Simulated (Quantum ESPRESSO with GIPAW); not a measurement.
# SiO2: telling polymorphs apart by 29Si NMR

All values are calculated: GIPAW with PBEsol, plane-wave PAW files from pslibrary 1.0.0 recipes, without spin-orbit coupling (Quantum ESPRESSO with GIPAW, a patched development version). Shifts follow from reference lines fitted to measured solids with this functional and these files. 29Si: δ = (321.8 − σ) / 0.962, zero at TMS, fitted to 5 measured values, from Li2Si2O5, LiAlSi2O6 and SiO2, with a scatter of 0.81 ppm r.m.s., on σ without the shape term. Kinds of site that fitted badly were split off after the misses were seen, so the scatter is that of the points kept. Spans are on the shift scale, from tensors without the shape term.

Some cells are computed entries of the Materials Project and may be hypothetical forms.

4 structures of SiO2 from crystal databases, some of which may be hypothetical or stable only far from ambient conditions:

| form | space group | atoms in the primitive cell | its edges (Å) | geometry | Si sites |
| --- | --- | --- | --- | --- | --- |
| A | P-4c2 | 24 | 6.60, 6.60, 8.14 | atoms relaxed | SiO4, Q4 (8 atoms) |
| B | P-4m2 | 15 | 6.91, 6.91, 6.42 | atoms relaxed | SiO4, Q4 (1 atom); SiO4, Q4 (4 atoms) |
| C | I4_1/amd | 24 | 8.57, 8.57, 8.57 | atoms relaxed | SiO4, Q4 (8 atoms) |
| D | P3_221 | 9 | 4.92, 4.92, 5.41 | atoms relaxed | SiO4, Q4 (3 atoms) |

One of them gives these 29Si lines:

| δ_iso (ppm) | relative area | span (ppm) |
| --- | --- | --- |
| -107.7 | 1 | 7.6 |

Simulated spectrum, 29Si MAS at 40 kHz, 9.4 T (79.6 MHz), lines broadened by 0.8 ppm; rigid lattice, with dipolar and J couplings left out: a single narrow line at -107.7 ppm.

Q: Which of the structures gives this set of lines?

Form D (P3_221). The calculated lines of all forms:

| form | δ_iso (ppm) | relative area | span (ppm) |
| --- | --- | --- | --- |
| A | -113.0 | 1 | 34.3 |
| B | -114.5 | 1 | 10.1 |
| B | -116.8 | 4 | 27.2 |
| C | -117.5 | 1 | 20.7 |
| D | -107.7 | 1 | 7.6 |

What tells it apart: from A, the position, 5.3 ppm apart in the mean, several times the scatter of the reference line; from B, the position, 8.7 ppm apart in the mean, several times the scatter of the reference line; from C, the position, 9.9 ppm apart in the mean, several times the scatter of the reference line.

Wall times in the study that this comes from, which may hold more runs than are used here (PBEsol, SiO2, cutoff 55 Ry), on shared hosts:

| program | run | atoms | k-mesh | hardware | wall time |
| --- | --- | --- | --- | --- | --- |
| Quantum ESPRESSO's pw.x | SCF | 9 | 5×5×4 | 4 MPI ranks of Arm Neoverse V2 | 82 s |
| Quantum ESPRESSO's gipaw.x | NMR shieldings | 9 | 5×5×4 | 4 MPI ranks of Arm Neoverse V2 | 5.8 min |
| Quantum ESPRESSO's pw.x | SCF | 24 | 2×2×2 | 4 MPI ranks of Arm Neoverse V2 | 6.1 min |
| Quantum ESPRESSO's gipaw.x | NMR shieldings | 24 | 2×2×2 | 4 MPI ranks of Arm Neoverse V2 | 24 min |
| Quantum ESPRESSO's pw.x | SCF | 15 | 2×2×2 | 4 MPI ranks of Arm Neoverse V1 | 67 s |
| Quantum ESPRESSO's gipaw.x | NMR shieldings | 15 | 2×2×2 | 4 MPI ranks of Arm Neoverse V1 | 2 min |
| Quantum ESPRESSO's pw.x | SCF | 24 | 2×2×2 | 4 MPI ranks of Arm Neoverse V1 | 2.6 min |
| Quantum ESPRESSO's gipaw.x | NMR shieldings | 24 | 2×2×2 | 4 MPI ranks of Arm Neoverse V1 | 5.3 min |

Each time is that of one step. Some steps read the files of earlier runs, which need not all be listed here.

[Hosts, paths, dates, database ids (printed as entryN), source tags and the programs' standing remarks are cut or masked in the printed files.]

[This study's Quantum ESPRESSO runs used a patched development version (8.0dev).]
